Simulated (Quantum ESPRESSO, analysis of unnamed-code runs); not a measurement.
Records of electronic-structure calculations. Some values are withheld and marked by numbers in brackets.

## CaC2 (C2/m):H_i (+1), modes by finite differences (Quantum ESPRESSO)

The cell holds 49 atoms: 16 Ca, 32 C and 1 H. Cell: a = 12.019 Å, b = 9.259 Å, c = 12.019 Å, α = 99.4°, β = 144.0°, γ = 94.9°. It derives from CaC2. Nearest the centre at fractional (0.420, 0.736, 0.316): H49 at 0.87 Å, C44 at 1.07 Å, Ca4 at 1.77 Å, C38 at 2.25 Å, C18 at 2.46 Å, C22 at 2.59 Å, Ca6 at 2.92 Å, C35 at 2.94 Å. The cell carries charge +1.

- method: Quantum ESPRESSO plane-wave DFT, LDA, GBRV 1.5 LDA potentials; relaxation of all atoms of a defect supercell at fixed charge in a uniform background (and 2 further levels or steps)
- program: Quantum ESPRESSO 7.5 and analysis of the unnamed code runs 0.2.0
- settings of one run: cutoff 612.256 eV, 152 bands, valence C: 4.0, Ca: 10.0, H: 1.0 e, potential kinds C: us, Ca: us, H: us, LDA form PZ81
- cost: 25 runs, 1.7 h in all on 4 MPI ranks of Intel Xeon Platinum 8259CL at 2.50GHz (Skylake/Cascade Lake), shared host (the runs of this entry)
- notes: The cell carries charge +1 in a uniform background. Limits: harmonic modes at zero temperature, one cell at the zone centre, and LDA’s own bond lengths, which move frequencies by a few per cent; hydrogen in a bridge or a short hydrogen bond is strongly anharmonic, and modes on the outer displaced atoms depend on the cut.
- atoms displaced: 4
- highest modes: [1]
- highest mode lies on: H49, share 0.84

Q: Give the missing entries.

[1] highest modes (H_i (antibonding, by C)): 2633, 1367, 1331, 1206 cm⁻¹. The highest mode lies at 2633 cm⁻¹, with a share of 0.84 on H49.

[Hosts, paths, dates, database ids (printed as entryN), source tags and the programs' standing remarks are cut or masked in the printed files.]
